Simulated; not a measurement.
# AlN (F-43m): V_N, q = +3

Wanted: the geometry of V_N at charge +3 in AlN (F-43m), and the states that it brings. We take a cell of 54 host atoms with 1 N taken out.

Method: plane-wave PAW DFT, r2SCAN; relaxation and single points of a defect supercell at fixed charge in a uniform background.

Most raw output is cut from this account.

**1. Starting point**

The cell holds 53 atoms: 27 Al and 26 N. Cell: a = 8.991 Å, b = 8.991 Å, c = 8.991 Å, α = 60.0°, β = 60.0°, γ = 60.0°. It derives from AlN (space group F-43m). Nearest the centre at fractional (0.417, 0.417, 0.417): Al32 at 1.84 Å, Al28 at 1.84 Å, Al27 at 1.84 Å, Al44 at 1.84 Å, N24 at 3.00 Å, N16 at 3.00 Å, N10 at 3.00 Å, N12 at 3.00 Å. The cell carries charge +3.

Coordinates:

```xyz
53
Lattice="0.0000 6.3576 6.3576 6.3576 0.0000 6.3576 6.3576 6.3576 0.0000" Properties=species:S:1:pos:R:3 pbc="T T T"
Al    0.0000    0.0000    0.0000
N     1.0596    1.0596    1.0596
Al    2.1192    2.1192    0.0000
N     3.1788    3.1788    1.0596
Al    4.2384    4.2384    0.0000
N     5.2980    5.2980    1.0596
Al    2.1192    0.0000    2.1192
N     3.1788    1.0596    3.1788
Al    4.2384    2.1192    2.1192
N     5.2980    3.1788    3.1788
Al    6.3576    4.2384    2.1192
N     7.4172    5.2980    3.1788
Al    4.2384    0.0000    4.2384
N     5.2980    1.0596    5.2980
Al    6.3576    2.1192    4.2384
N     7.4172    3.1788    5.2980
Al    8.4768    4.2384    4.2384
N     9.5363    5.2980    5.2980
Al    0.0000    2.1192    2.1192
N     1.0596    3.1788    3.1788
Al    2.1192    4.2384    2.1192
N     3.1788    5.2980    3.1788
Al    4.2384    6.3576    2.1192
N     5.2980    7.4172    3.1788
Al    2.1192    2.1192    4.2384
N     3.1788    3.1788    5.2980
Al    4.2384    4.2384    4.2384
Al    6.3576    6.3576    4.2384
N     7.4172    7.4172    5.2980
Al    4.2384    2.1192    6.3576
N     5.2980    3.1788    7.4172
Al    6.3576    4.2384    6.3576
N     7.4172    5.2980    7.4172
Al    8.4768    6.3576    6.3576
N     9.5363    7.4172    7.4172
Al    0.0000    4.2384    4.2384
N     1.0596    5.2980    5.2980
Al    2.1192    6.3576    4.2384
N     3.1788    7.4172    5.2980
Al    4.2384    8.4768    4.2384
N     5.2980    9.5363    5.2980
Al    2.1192    4.2384    6.3576
N     3.1788    5.2980    7.4172
Al    4.2384    6.3576    6.3576
N     5.2980    7.4172    7.4172
Al    6.3576    8.4768    6.3576
N     7.4172    9.5363    7.4172
Al    4.2384    4.2384    8.4768
N     5.2980    5.2980    9.5363
Al    6.3576    6.3576    8.4768
N     7.4172    7.4172    9.5363
Al    8.4768    8.4768    8.4768
N     9.5363    9.5363    9.5363
```

Known beforehand: the electronic dielectric constant, 4.64, and the static one, 8.51, computed on the host (DFPT, PBEsol, on the r2SCAN cell), and a cell off the functional's own equilibrium shifts the ionic part.

The relaxed host is scaled by −3.0 % along all axes; the dielectric constants are those of the unstrained host.

The cell's shortest repeat is 9.0 Å.

**2. Relaxing the atoms, r2SCAN**

Each atom starts 0.05 Å or so off its site in a random direction: a symmetric start keeps its symmetry, and would miss off-centre moves and Jahn–Teller distortions. Forces are taken at one point at (¼, ¼, ¼). The cell holds 3 electrons fewer than the neutral one, with a uniform background that keeps it neutral on the whole.

Contents of qp3.relax/input.yaml:

```yaml
crystal:
  lattice:
    - [0.0, 2.11918806, 2.11918806]
    - [2.11918806, 0.0, 2.11918806]
    - [2.11918806, 2.11918806, 0.0]
  atoms:
    - { symbol: Al, position: [0.0, 0.0, 0.0] }
    - { symbol: "N", position: [0.25, 0.25, 0.25] }
  supercell: [3, 3, 3]
  defects: [{ vacancy: 27 }]
total_charge: 3
basis:
  ecutwfc: 500
  xc_grid: 2
hamiltonian:
  xc: r2scan
  pseudopotentials: { kind: paw, paw: { folder: soft_1 } }
kpoints:
  mp_grid: { grid: [1, 1, 1], shift: [0.25, 0.25, 0.25] }
scf:
  occupations: { method: fixed }
  max_iter: 100
output:
  forces: true
  charged_corrections: { epsilon: 4.64, static_epsilon: 8.51 }
relax:
  f_tol: 0.02
  max_steps: 80
  random_displacement: { amplitude: 0.05, seed: 7206 }
checkpoint:
  write: "../qp3.relax.run"
  compress: false
  write_wavefunctions: true
  write_every: 100000
```

Started as:

```console
$ dft run input.yaml --threads 4 --pin off --max-ram 7536MiB --backend cpu --events-out ev --progress --plain --runs-dir out
```

Elapsed: 48 s, on 4 threads of Arm Neoverse V2, shared host; peak memory 1 GiB.

Residual by cycle:

cycle, log10 residual and a bar from the least value:
```
        1        2.3 ##############################
       10       -1.0 ########
       19       -0.7 #########
       28       -2.1 
       37       -2.1 
       46       -0.5 ###########
       55       -0.4 ############
       64       -0.5 ###########
       73       -2.1 
       82       -2.0 #
       91       -0.5 ###########
      100       -0.4 ############
```

The run stopped without converging, so none of its numbers is a property of the system.

After 100 cycles the residual stands at 0.44, against 0.0067 at cycle 51 and a least value of 0.0019. The cap of 100 cycles in the input ended the loop.

The program's message: “Error: did not converge after 100 iterations: dr2 = 4.36e-1 (threshold 1.00e-5), under the density mixer `msr1`, which `scf.mixing.algorithm: auto` chose by the deck's other keys (type `scf.mixing.alg …”

**3. Relaxation**

Random displacements of about 0.05 Å break the site symmetry at the start, so that the relaxation can reach a distorted minimum if there is one. Forces are taken at one point at (¼, ¼, ¼). The cell holds 3 electrons fewer than the neutral one, with a uniform background that keeps it neutral on the whole.

Run again with a Fermi–Dirac width of 0.01 eV in place of fixed occupations.

qp3.relax_smeared/input.yaml, as its differences from qp3.relax/input.yaml of step 2:

```diff
@@ -20,3 +20,3 @@
 scf:
-  occupations: { method: fixed }
+  occupations: { method: fermi_dirac, width: 0.01 }
   max_iter: 100
@@ -30,3 +30,3 @@
 checkpoint:
-  write: "../qp3.relax.run"
+  write: "../qp3.relax_smeared.run"
   compress: false
```

Elapsed: 78 s, on 4 threads; peak memory 1.1 GiB; 5 min of CPU time.

Relaxation path:

```tsv
step	energy less that of the first step (eV)	largest force component (eV/Å)
1	0.0000	2.3842
2	-1.1498	1.4979
3	-1.7745	0.3625
4	-1.8876	0.4772
5	-2.0642	0.6256
6	-2.5549	0.9117
7	-2.6483	0.2396
8	-2.6607	0.1203
9	-2.6665	0.0324
10	-2.6669	0.0173
```

The atoms that moved most (Å, from the sites as typed, ahead of the random displacement, the mean shift of all atoms taken out):

```tsv
atom	dx	dy	dz	length
Al27	-0.183	-0.183	-0.183	0.317
Al28	0.179	0.179	-0.182	0.312
Al44	-0.182	0.179	0.179	0.311
Al32	0.179	-0.182	0.178	0.311
Al15	-0.001	-0.028	0.001	0.028
Al38	-0.028	-0.001	0.001	0.028
Al30	0.001	-0.028	-0.001	0.028
Al23	0.001	-0.001	-0.028	0.028
```

The largest force component ends at 0.0173 eV/Å, within the tolerance of 0.02 eV/Å. The energy fell by 2.67 eV, counted from the randomly displaced start.

The atoms nearest to the centre after the run:

```tsv
atom	distance (Å)
Al28	2.144
Al27	2.146
Al32	2.148
Al44	2.155
N10	2.975
N22	2.980
N26	2.982
N12	2.982
N16	2.985
N24	2.987
N31	2.991
N29	2.992
N39	2.993
N33	2.994
N43	2.995
N45	2.998
```

**4. Single point on the relaxed structure**

The relaxed structure is kept and the sampling changed to a 2×2×2 shifted mesh. This run also reports how far each state near the gap is spread.

The sampling is now a 2×2×2 shifted mesh.

Contents of qp3.point/input.yaml:

```yaml
crystal:
  checkpoint: "../qp3.relax_smeared.run"
  host: checkpoint
total_charge: 3
basis:
  ecutwfc: 500
  xc_grid: 2
hamiltonian:
  xc: r2scan
  pseudopotentials: { kind: paw, paw: { folder: soft_1 } }
kpoints:
  mp_grid: { grid: [2, 2, 2], shift: [0.5, 0.5, 0.5] }
scf:
  occupations: { method: fermi_dirac, width: 0.01 }
  max_iter: 100
output:
  forces: true
  eigenvalues: true
  charged_corrections:
    epsilon: 4.64
    static_epsilon: 8.51
    defect_position: [0.416667, 0.416667, 0.416667]
  eigenstates: { localisation: true }
  populations: true
checkpoint:
  read: "../qp3.relax_smeared.run"
  write: "../qp3.point.run"
  compress: false
  write_wavefunctions: false
  write_every: 100000
```

Elapsed: 35 s, on 4 threads; peak memory 2.2 GiB; 2.2 min of CPU time.

Under r2SCAN at a 2×2×2 shifted mesh the largest force component on this structure is 0.12 eV/Å, so it isn't at rest in these settings.

From eigenstates.tsv, first k-point; energies on the run's zero. The participation number counts the atoms that a state is spread over, of 53; bands count from 0.

```tsv
spin	band	energy (eV)	occupation	participation	largest share on	share
both	98	7.210	2.00	21.4	N6	0.11
both	99	7.210	2.00	21.4	N14	0.12
both	100	7.308	2.00	22.5	N4	0.08
both	101	7.309	2.00	22.5	N8	0.09
both	102	7.575	2.00	21.0	N51	0.09
both	103	7.575	2.00	21.0	N47	0.09
both	104	8.889	0.00	10.4	Al28	0.15
both	105	12.520	0.00	29.9	Al27	0.11
both	106	12.730	0.00	35.0	Al28	0.08
both	107	12.730	0.00	35.0	Al32	0.07
both	108	12.818	0.00	23.5	Al27	0.14
```

Under r2SCAN at the first k-point of a 2×2×2 shifted mesh, the highest filled state is spread over 21 of 53 atoms, and the lowest empty one, 1.31 eV above it, is spread over 10 of 53 atoms.

Löwdin populations of the atoms near the centre, and their excess over far atoms of the same element, which can also hold differences between inequivalent host sites (the log counts sites from 0):

```tsv
atom	distance from the centre (Å)	electrons	excess
Al28	2.14	1.801	-0.024
Al27	2.15	1.802	-0.023
Al32	2.15	1.801	-0.024
Al44	2.15	1.801	-0.024
N10	2.98	6.043	-0.015
N22	2.98	6.043	-0.014
N26	2.98	6.043	-0.015
N12	2.98	6.044	-0.013
```

From the caveats of place-levels on the r2SCAN run of this state at a 2×2×2 shifted mesh, each cut to its opening words:

- charge +3: it parts from the run that its charge is read beside by 3 carriers, of which the mean alone is read, by its potential at epsilon 4.64, taken for that of held [...]
- charge +3: its alignment with the host at atomic sites is doubtful: the mean over the far sites moves by -0.5110 eV from their farther parts to their nearer, more than [...]
- charge +3: its displacements don't fall off away from the defect: farther atoms stand 0.011 Å off the host's places

**5. What came out**

| Quantity | Value |
| --- | --- |
| charge | +3 |
| total moment | none, the run has no spin polarisation |
| energy gained in the first finished relaxation of this state as set up | 2.67 eV, from the randomly displaced start |
| largest displacement from the ideal sites | 0.32 Å |
| atoms nearest to the centre | Al 2.14, Al 2.15, Al 2.15, Al 2.15, N 2.98, N 2.98, N 2.98, N 2.98, N 2.98, N 2.99, N 2.99, N 2.99, N 2.99, N 2.99 Å |
| highest filled state at the first k-point | spread over 21 of 53 atoms |
| lowest empty state at the first k-point | 1.31 eV above it, spread over 10 of 53 atoms |

What this shows: At charge +3 the cell relaxes by 2.67 eV from its start (a figure that depends in part on that start) in its first finished relaxation; after the last one (r2SCAN) atoms stand up to 0.32 Å from the ideal sites; at the first k-point the highest filled state is spread over 21 of 53 atoms and the lowest empty one lies 1.31 eV above it. place-levels (r2SCAN) holds charge +3 at 0 μB (lowest) and 2 μB (0.36 eV over the lowest), and puts (+3/+2) at -0.69 eV above the valence top, with a gap of 3.99 eV. The energy fell by 2.667 eV from the randomly displaced start; against the sites as typed, Al27 ends farthest off, by 0.32 Å, once the mean shift is taken out. Against a neutral run at the same places, place-levels reads the difference in charge as narrow (1.16 Å where it is widest against the cell, wide from 1.27 Å); the carrier so read can be that of either run. Fixed occupations did not converge here, and a width of 0.01 eV did. What this leaves open: the images are only 9.0 Å apart; r2SCAN makes the gap too small and tends to spread out bound carriers; force components of up to 0.12 eV/Å remain in a run at the final settings.

[Logs are printed without paths, hosts, clocks, repeated set-up lines and the standing remarks that a program may print on its own settings, such as how far it seeks lower states.]

[Hosts, paths, dates, database ids (printed as entryN), source tags and the programs' standing remarks are cut or masked in the printed files.]

[A defect's name tells the site on which it was built; relaxed atoms can leave that site.]

[For some hosts the program warned that the k-mesh of the response run may be too coarse for force constants and the static dielectric constant; such warnings are not shown here.]
